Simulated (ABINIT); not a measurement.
## AgCl (Pm-3m): a self-consistent loop beyond G0W0, cycle by cycle

Aim: iterate the self-energy on AgCl (Pm-3m) and follow the gap from cycle to cycle.

Main program and level: ABINIT 10.8.3; LDA and many-body steps on it, plane waves.

### 1. Set-up

Symmetry: Pm-3m, No. 221, cubic system. The conventional cell has a = 3.434 Å, b = 3.434 Å, c = 3.434 Å, α = 90.00°, β = 90.00°, γ = 90.00°. Ag has 8 Cl at 2.97 Å nearest. Nearest to Cl lie 8 Ag at 2.97 Å. Farther neighbours and most contacts between anions are not listed.

The cell and positions are those that the Materials Project relaxed with its own functionals (PBE, PBE+U or r2SCAN), kept fixed. This is not the form that AgCl usually takes at ambient conditions.

### 2. Empty states on the mesh, 4×4×4 mesh, 68 bands

This step: ABINIT 10.8.3; DFT, LDA, plane waves, norm-conserving pseudopotentials.

The sums over transitions need many empty states on a uniform mesh; this step solves for them.

run.abi reads:

```
acell 3*1.0 Angstrom
rprim 
  3.433973000000 0.000000000000 0.000000000000
  0.000000000000 3.433973000000 0.000000000000
  0.000000000000 0.000000000000 3.433973000000
ntypat 2
znucl 47 17
natom 2
typat 1 2
xred 
  0.000000000000 0.000000000000 0.000000000000
  0.500000000000 0.500000000000 0.500000000000
pp_dirpath "pseudos"
pseudos "Ag.upf, Cl.upf"
ecut 39
ngkpt 4 4 4
nshiftk 1
shiftk 0 0 0
kptopt 1
chksymbreak 0
iscf -2
irdden 1
istwfk *1
nband 68
nbdbuf 6
tolwfr 1e-09
nstep 60
prtvol 0
indata_prefix "in"
outdata_prefix "out"
tmpdata_prefix "tmp"
```

Command:

```
$ OMP_NUM_THREADS=1 mpirun -n 4 abinit run.abi > log
```

Numbers of over 12 decimals in the logs are rounded to 6 here.

Output:

```text
.Version 10.8.3 of ABINIT. v10.8.2 released Aug 2026.

 Symmetries : space group Pm -3 m (#221); Bravais cP (primitive cubic)
[... echo of the input left out ...]
== DATASET  1 ==================================================================
-   mpi_nproc: 4, omp_nthreads: 1 (-1 if OMP is not activated)

--- !DatasetInfo
iteration_state: {dtset: 1, }
dimensions: {natom: 2, nkpt: 10, mband: 68, nsppol: 1, nspinor: 1, nspden: 1, mpw: 3197, }
cutoff_energies: {ecut:  39.0, pawecutdg:  -1.0, }
[...]
1.93620    1.93620    1.93620    2.15474    2.15474    2.15474    2.16475    2.16475
   2.20408    2.24392    2.24392    2.24392    2.27928    2.27928    2.35891    2.35891
   2.35891    2.39949    2.52033    2.52096
 prteigrs : prtvol=0 or 1, do not print more k-points.

== END DATASET(S) ==============================================================
================================================================================

 -outvars: echo values of variables after computation  --------
            nband          68
             nkpt          10
          spgroup         221
 [... the other variables as echoed above ...]

 Calculation completed.
```

Elapsed: 15 s, on 4 MPI ranks of Arm Neoverse V1, shared host; peak memory 0.28 GiB; 60 s of CPU time.

This step gave:

```yaml
gap: 0.2732 eV
k_of_the_valence_top: 0.5, 0, 0
k_of_the_conduction_bottom: 0, 0, 0
least_direct_gap: 1.787 eV
k_points_computed: 10
lowest_point_of_the_top_converged_band_above_the_valence_top: 57.5083 eV
```

On this mesh the gap is 0.273 eV.

The density comes from a self-consistent run that is not shown.

### 3. Screening, 4×4×4 mesh, 62 bands, screening to 130.6 eV

The RPA dielectric matrix is built and inverted for each q.

This step: RPA screening on LDA, plane waves, norm-conserving pseudopotentials.

Edit run.abi of step 2 so:

```diff
@@ -20,10 +20,11 @@
 chksymbreak 0
-iscf -2
-irdden 1
 istwfk *1
-nband 68
-nbdbuf 6
-tolwfr 1e-09
-nstep 60
-prtvol 0
+occopt 1
+irdwfk 1
+optdriver 3
+nband 62
+ecuteps 4.8
+inclvkb 2
+awtr 1
+symchi 1
 indata_prefix "in"
```

Output:

```text
.Version 10.8.3 of ABINIT. v10.8.2 released Aug 2026.

 Symmetries : space group Pm -3 m (#221); Bravais cP (primitive cubic)
[... echo of the input left out ...]
== DATASET  1 ==================================================================
-   mpi_nproc: 4, omp_nthreads: 1 (-1 if OMP is not activated)

--- !DatasetInfo
iteration_state: {dtset: 1, }
dimensions: {natom: 2, nkpt: 10, mband: 62, nsppol: 1, nspinor: 1, nspden: 1, mpw: 3197, }
cutoff_energies: {ecut:  39.0, pawecutdg:  -1.0, }
electrons: {nelect:   2.60000000E+01, charge:   0.00000000E+00, occopt:   1.00000000E+00, tsmear:   1.00000000E-02, }

 SCREENING: Calculation of the susceptibility and dielectric matrices

 Based on a program developped by R.W. Godby, V. Olevano, G. Onida, and L. Reining.
 Incorporated in ABINIT by V. Olevano, G.-M. Rignanese, and M. Torrent.
.Using double precision arithmetic ; gwpc =  8

[... cell and pseudopotentials left out ...]
--------------------------------------------------------------------------------

 ==== K-mesh for the wavefunctions ====
 Number of points in the irreducible wedge :    10
[... list of points left out ...]
 Together with 48 symmetry operations and time-reversal symmetry
 yields    64 points in the full Brillouin Zone.

 ==== Q-mesh for the screening function ====
 Number of points in the irreducible wedge :    10
[... list of points left out ...]
 Together with 48 symmetry operations and time-reversal symmetry
 yields    64 points in the full Brillouin Zone.

 setmesh: FFT mesh size selected  =    25x   25x   25
          total number of points  =        15625

 vcoul_init : cutoff-mode = AUXILIARY_FUNCTION
 q-points for optical limit:   1
     1)      0.000010    0.000020    0.000030

- screening: taking advantage of time-reversal symmetry
- Maximum band index for partially occupied states nbvw = 13
- Remaining bands to be divided among processors   nbcw = 49
- Number of bands treated by each node ~12

 Number of electrons calculated from density =   26.0000; Expected =   26.0000
 average of density, n =  0.095145
 r_s =    1.3589
 omega_plasma =   29.7542 [eV]

 calculating chi0 at frequencies [eV] :
  1    0.000000E+00    0.000000E+00
  2    0.000000E+00    2.975423E+01

--------------------------------------------------------------------------------
  q-point number  1        q = ( 0.000000, 0.000000, 0.000000) [r.l.u.]
--------------------------------------------------------------------------------
[... chi0 elements left out ...]
 For q-point:  0.000010 0.000020 0.000030
  dielectric constant =   8.3505
  dielectric constant without local fields =   8.8009

  Average fulfillment of the sum rule on Im[epsilon] for q-point    1 :     48.56  [%]
[... wings left out ...]
  q-point number  2        q = ( 0.250000, 0.000000, 0.000000) [r.l.u.]
--------------------------------------------------------------------------------
[... chi0 elements left out ...]
  Average fulfillment of the sum rule on Im[epsilon] for q-point    2 :     65.50  [%]

 [... 8 further q-points ...]
```

The job ended after 14 s (4 MPI ranks; peak memory 0.61 GiB).

Numbers from this step:

| Item | Value |
| --- | --- |
| ε∞ with local fields, on this mesh, along the program's q direction | 8.351 |
| the same without local fields | 8.801 |
| plasma frequency | 29.75 eV |
| plane waves in the screening matrix | 147 |

Local fields lower ε∞ by 5 %. On a Γ-centred mesh this coarse the value itself is usually too large, while a short band sum pulls it down.

### 4. G0W0

The self-energy is evaluated for the states that the input lists, and the levels follow from it, in one-shot runs by the linearised quasiparticle equation.

This step: G0W0 on LDA, plane waves, norm-conserving pseudopotentials.

Edit run.abi of step 3 so:

```diff
@@ -23,8 +23,17 @@
 irdwfk 1
-optdriver 3
+optdriver 4
 nband 62
+gwcalctyp 0
+ecutsigx 39
+symsigma 1
+nkptgw 2
+kptgw 
+  0.5000000000 0.0000000000 0.0000000000
+  0.0000000000 0.0000000000 0.0000000000
+bdgw 
+  12 15
+  11 16
 ecuteps 4.8
-inclvkb 2
-awtr 1
-symchi 1
+irdscr 1
+ppmodel 1
 indata_prefix "in"
```

Output:

```text
.Version 10.8.3 of ABINIT. v10.8.2 released Aug 2026.

 Symmetries : space group Pm -3 m (#221); Bravais cP (primitive cubic)
[... echo of the input left out ...]
== DATASET  1 ==================================================================
-   mpi_nproc: 4, omp_nthreads: 1 (-1 if OMP is not activated)

--- !DatasetInfo
iteration_state: {dtset: 1, }
dimensions: {natom: 2, nkpt: 10, mband: 62, nsppol: 1, nspinor: 1, nspden: 1, mpw: 3197, }
cutoff_energies: {ecut:  39.0, pawecutdg:  -1.0, }
electrons: {nelect:   2.60000000E+01, charge:   0.00000000E+00, occopt:   1.00000000E+00, tsmear:   1.00000000E-02, }

 SIGMA: Calculation of the GW corrections

 Based on a program developped by R.W. Godby, V. Olevano, G. Onida, and L. Reining.
 Incorporated in ABINIT by V. Olevano, G.-M. Rignanese, and M. Torrent.
.Using double precision arithmetic ; gwpc =  8

[... cell and pseudopotentials left out ...]
--------------------------------------------------------------------------------

 ==== K-mesh for the wavefunctions ====
 Number of points in the irreducible wedge :    10
[... list of points left out ...]
 Together with 48 symmetry operations and time-reversal symmetry
 yields    64 points in the full Brillouin Zone.

 ==== Q-mesh for screening function ====
 Number of points in the irreducible wedge :    10
[... list of points left out ...]
 Together with 48 symmetry operations and time-reversal symmetry
 yields    64 points in the full Brillouin Zone.

 vcoul_init : cutoff-mode = AUXILIARY_FUNCTION
 q-points for optical limit:   1
     1)      0.000010    0.000020    0.000030
 setmesh: FFT mesh size selected  =    40x   40x   40
          total number of points  =        64000

 Number of electrons calculated from density =   26.0000; Expected =   26.0000
 average of density, n =  0.095145
 r_s =    1.3589
 omega_plasma =   29.7542 [eV]

 === KS Band Gaps ===
  >>>> For spin  1
   Minimum direct gap =   1.7872 [eV], located at k-point      :   0.0000  0.0000  0.0000
   Fundamental gap    =   0.2732 [eV], Top of valence bands at :   0.5000  0.0000  0.0000
                                       Bottom of conduction at :   0.0000  0.0000  0.0000
 SIGMA fundamental parameters:
 PLASMON POLE MODEL  1
 number of plane-waves for SigmaX                 3191
 number of plane-waves for SigmaC and W            147
 number of plane-waves for wavefunctions          3191
 number of bands                                    62
 number of independent spin polarizations            1
 number of spinorial components                      1
 number of k-points in IBZ                          10
 number of q-points in IBZ                          10
 number of symmetry operations                      48
 number of k-points in BZ                           64
 number of q-points in BZ                           64
 number of frequencies for dSigma/dE                 9
 frequency step for dSigma/dE [eV]                0.25
 number of omega for Sigma on real axis              0
 max omega for Sigma on real axis  [eV]           0.00
 zcut for avoiding poles [eV]                     0.10

 EPSILON^-1 parameters (SCR file):
 dimension of the eps^-1 matrix on file            147
 dimension of the eps^-1 matrix used               147
 number of plane-waves for wavefunctions          3191
 number of bands                                    62
 number of q-points in IBZ                          10
 number of frequencies                               2
 number of real frequencies                          1
 number of imag frequencies                          1

 matrix elements of self-energy operator (all in [eV])

 Perturbative Calculation

--- !SelfEnergy_ee
iteration_state: {dtset: 1, }
kpoint     : [   0.500,    0.000,    0.000, ]
spin       : 1
KS_gap     :    4.617
QP_gap     :    5.977
Delta_QP_KS:    1.361
data: !SigmaeeData |
     Band     E0 <VxcDFT>   SigX SigC(E0)      Z dSigC/dE  Sig(E)    E-E0       E
       12   4.514 -18.976 -23.695   3.870   0.787  -0.271 -19.644  -0.668   3.847
       13   4.514 -18.976 -23.695   3.870   0.787  -0.271 -19.644  -0.668   3.847
       14   9.131 -10.713  -5.763  -4.107   0.822  -0.216 -10.020   0.693   9.824
       15   9.796 -14.024  -8.174  -4.624   0.796  -0.256 -13.047   0.976  10.772

--- !SelfEnergy_ee
iteration_state: {dtset: 1, }
kpoint     : [   0.000,    0.000,    0.000, ]
spin       : 1
KS_gap     :    1.787
QP_gap     :    3.289
Delta_QP_KS:    1.502
data: !SigmaeeData |
     Band     E0 <VxcDFT>   SigX SigC(E0)      Z dSigC/dE  Sig(E)    E-E0       E
       11   3.000 -14.227 -18.416   3.246   0.783  -0.277 -14.966  -0.739   2.261
       12   3.000 -14.227 -18.416   3.246   0.783  -0.277 -14.966  -0.739   2.261
       13   3.000 -14.227 -18.416   3.246   0.783  -0.277 -14.966  -0.739   2.261
       14   4.787 -11.879  -7.280  -3.667   0.819  -0.221 -11.116   0.763   5.551
       15  13.687 -12.371  -7.117  -4.195   0.817  -0.224 -11.506   0.865  14.552
       16  13.687 -12.371  -7.117  -4.195   0.817  -0.224 -11.506   0.865  14.552

== END DATASET(S) ==============================================================
================================================================================

 -outvars: echo values of variables after computation  --------
           etotal      0.0000000000E+00
            nband          62
             nkpt          10
          spgroup         221
 [... the other variables as echoed above ...]

 Calculation completed.
```

Wall time 5.4 s (4 MPI ranks); peak memory 0.64 GiB.

This step gave:

* G0W0 gap on the points computed: 1.704 eV
* starting gap on the mesh: 0.2732 eV
* k of the valence top: 0.5, 0, 0
* k of the conduction bottom: 0, 0, 0
* Z at the valence top: 0.787
* Z at the conduction bottom: 0.819
* least direct G0W0 gap on the computed points: 3.29 eV

The gap on the mesh goes from 0.27 eV to 1.70 eV, a correction of +1.43 eV.

### 5. evGW0, cycle 1

This step: evGW0 on LDA, plane waves, norm-conserving pseudopotentials.

Edit run.abi of step 4 so:

```diff
@@ -25,12 +25,28 @@
 nband 62
-gwcalctyp 0
+gwcalctyp 10
 ecutsigx 39
 symsigma 1
-nkptgw 2
+nkptgw 10
 kptgw 
+  0.0000000000 0.0000000000 0.0000000000
+  0.2500000000 0.0000000000 0.0000000000
   0.5000000000 0.0000000000 0.0000000000
-  0.0000000000 0.0000000000 0.0000000000
+  0.2500000000 0.2500000000 0.0000000000
+  0.5000000000 0.2500000000 0.0000000000
+  0.5000000000 0.5000000000 0.0000000000
+  0.2500000000 0.2500000000 0.2500000000
+  0.5000000000 0.2500000000 0.2500000000
+  0.5000000000 0.5000000000 0.2500000000
+  0.5000000000 0.5000000000 0.5000000000
 bdgw 
-  12 15
-  11 16
+  6 32
+  6 32
+  6 32
+  6 32
+  6 32
+  6 32
+  6 32
+  6 32
+  6 32
+  6 32
 ecuteps 4.8
```

Output:

```text
.Version 10.8.3 of ABINIT. v10.8.2 released Aug 2026.

 Symmetries : space group Pm -3 m (#221); Bravais cP (primitive cubic)
[... echo of the input left out ...]
== DATASET  1 ==================================================================
-   mpi_nproc: 4, omp_nthreads: 1 (-1 if OMP is not activated)

--- !DatasetInfo
iteration_state: {dtset: 1, }
dimensions: {natom: 2, nkpt: 10, mband: 62, nsppol: 1, nspinor: 1, nspden: 1, mpw: 3197, }
cutoff_energies: {ecut:  39.0, pawecutdg:  -1.0, }
electrons: {nelect:   2.60000000E+01, charge:   0.00000000E+00, occopt:   1.00000000E+00, tsmear:   1.00000000E-02, }

 SIGMA: Calculation of the GW corrections

 Based on a program developped by R.W. Godby, V. Olevano, G. Onida, and L. Reining.
 Incorporated in ABINIT by V. Olevano, G.-M. Rignanese, and M. Torrent.
.Using double precision arithmetic ; gwpc =  8

[... cell and pseudopotentials left out ...]
--------------------------------------------------------------------------------

 ==== K-mesh for the wavefunctions ====
 Number of points in the irreducible wedge :    10
[... list of points left out ...]
 Together with 48 symmetry operations and time-reversal symmetry
 yields    64 points in the full Brillouin Zone.

 ==== Q-mesh for screening function ====
 Number of points in the irreducible wedge :    10
[... list of points left out ...]
 Together with 48 symmetry operations and time-reversal symmetry
 yields    64 points in the full Brillouin Zone.

 vcoul_init : cutoff-mode = AUXILIARY_FUNCTION
 q-points for optical limit:   1
     1)      0.000010    0.000020    0.000030
 setmesh: FFT mesh size selected  =    40x   40x   40
          total number of points  =        64000

 Number of electrons calculated from density =   26.0000; Expected =   26.0000
[...]
spin       : 1
KS_gap     :    3.413
QP_gap     :    5.022
Delta_QP_KS:    1.609
data: !SigmaeeData |
     Band     E_DFT   <VxcDFT>   E(N-1)  <Hhartree>   SigX  SigC[E(N-1)]    Z     dSigC/dE  Sig[E(N)]  DeltaE  E(N)_pert E(N)_diago
[...]
--- !SelfEnergy_ee
iteration_state: {dtset: 1, }
kpoint     : [   0.500,    0.500,    0.500, ]
spin       : 1
KS_gap     :    4.695
QP_gap     :    6.072
Delta_QP_KS:    1.376
data: !SigmaeeData |
     Band     E_DFT   <VxcDFT>   E(N-1)  <Hhartree>   SigX  SigC[E(N-1)]    Z     dSigC/dE  Sig[E(N)]  DeltaE  E(N)_pert E(N)_diago
[...]
31    34.326   -11.775    34.326    46.101    -3.809    -7.267     0.638    -0.567   -11.329     0.446    34.772    35.025
       32    34.326   -11.775    34.326    46.101    -3.809    -7.267     0.638    -0.567   -11.329     0.446    34.772    35.025

 New Fermi energy :        1.724542E-01 Ha ,    4.692718E+00 eV

 === QP Band Gaps ===
  >>>> For spin  1
   Minimum direct gap =   3.6630 [eV], located at k-point      :   0.0000  0.0000  0.0000
   Fundamental gap    =   2.0536 [eV], Top of valence bands at :   0.5000  0.0000  0.0000
                                       Bottom of conduction at :   0.0000  0.0000  0.0000

 writing QP data on file : out_QPS

 Convergence of QP corrections
 >>>>> For spin  1 <<<<<
.  kptgw no:  1; Maximum DeltaE = (   0.865   0.000) for band index: 15
.  kptgw no:  2; Maximum DeltaE = (   0.883  -0.001) for band index: 15
.  kptgw no:  3; Maximum DeltaE = (   0.939  -0.003) for band index: 27
[...]
.  kptgw no:  9; Maximum DeltaE = (   0.752   0.000) for band index: 16
.  kptgw no: 10; Maximum DeltaE = (  -0.664   0.000) for band index: 12

== END DATASET(S) ==============================================================
================================================================================

 -outvars: echo values of variables after computation  --------
           etotal      0.0000000000E+00
            nband          62
             nkpt          10
          spgroup         221
 [... the other variables as echoed above ...]

 Calculation completed.
```

Run time: 2.3 min. Hardware: 4 MPI ranks; peak memory 1.8 GiB.

This step gave:

```
quasiparticle gap on the mesh                         : 2.053 eV
gap of the density functional on the mesh             : 0.2732 eV
k of the valence top                                  : 0.5, 0, 0
k of the conduction bottom                            : 0, 0, 0
Z at the valence top                                  : 0.787
Z at the conduction bottom                            : 0.819
least direct quasiparticle gap on the computed points : 3.662 eV
```

Against G0W0 in ABINIT (4×4×4 mesh, 62 bands, screening to 130.6 eV, Godby-Needs plasmon pole), the gap moves by +0.349 eV. This first cycle still uses the starting levels; it takes the full correction, at all points of the mesh, and its linearised value is 1.704 eV.

### 6. evGW0, cycle 2

The corrected levels of the last cycle go back in.

Edit run.abi of step 5 so:

```diff
@@ -54,2 +54,3 @@
 ppmodel 1
+irdqps 1
 indata_prefix "in"
```

Output:

```text
.Version 10.8.3 of ABINIT. v10.8.2 released Aug 2026.

 Symmetries : space group Pm -3 m (#221); Bravais cP (primitive cubic)
[... echo of the input left out ...]
== DATASET  1 ==================================================================
-   mpi_nproc: 4, omp_nthreads: 1 (-1 if OMP is not activated)

--- !DatasetInfo
iteration_state: {dtset: 1, }
dimensions: {natom: 2, nkpt: 10, mband: 62, nsppol: 1, nspinor: 1, nspden: 1, mpw: 3197, }
cutoff_energies: {ecut:  39.0, pawecutdg:  -1.0, }
[...]
.  kptgw no:  3; Maximum DeltaE = (   0.041  -0.001) for band index: 24
[...]
.  kptgw no:  9; Maximum DeltaE = (   0.101  -0.007) for band index: 27
.  kptgw no: 10; Maximum DeltaE = (   0.190   0.043) for band index: 27

== END DATASET(S) ==============================================================
================================================================================

 -outvars: echo values of variables after computation  --------
           etotal      0.0000000000E+00
            nband          62
             nkpt          10
          spgroup         221
 [... the other variables as echoed above ...]

 Calculation completed.
```

Run time: 2.3 min. Hardware: 4 MPI ranks; peak memory 1.8 GiB; 9 min of CPU time.

This step gave:

| Quantity | Value |
| --- | --- |
| quasiparticle gap on the mesh | 1.907 eV |
| gap of the density functional on the mesh | 0.2732 eV |
| k of the valence top | 0.5, 0, 0 |
| k of the conduction bottom | 0, 0, 0 |
| least direct quasiparticle gap on the computed points | 3.479 eV |

Against the cycle before, the gap moves by −0.146 eV.

(Part 1 of 3 ends here.)

[Paths, hosts, dates, memory and timing lines, banners, echoed tables and standing remarks are left out of the program output.]

[Logs are printed without paths, hosts, clocks, repeated set-up lines and the standing remarks that a program may print on its own settings, such as how far it seeks lower states.]

[Runs of the session that timed out or met a known fault of the program may be left out.]

[Hosts, paths, dates, database ids (printed as entryN), source tags and the programs' standing remarks are cut or masked in the printed files.]

[G0W0 gaps are taken among the corrected bands and points alone; a level outside them can change the order at an edge.]

[Where the unnamed code stands beside ABINIT at settings called matched, ABINIT's density can come from a denser mesh and the files from another edition; pairs whose starting gaps differed by over 0.03 eV were left out, so agreement reads better than it is.]
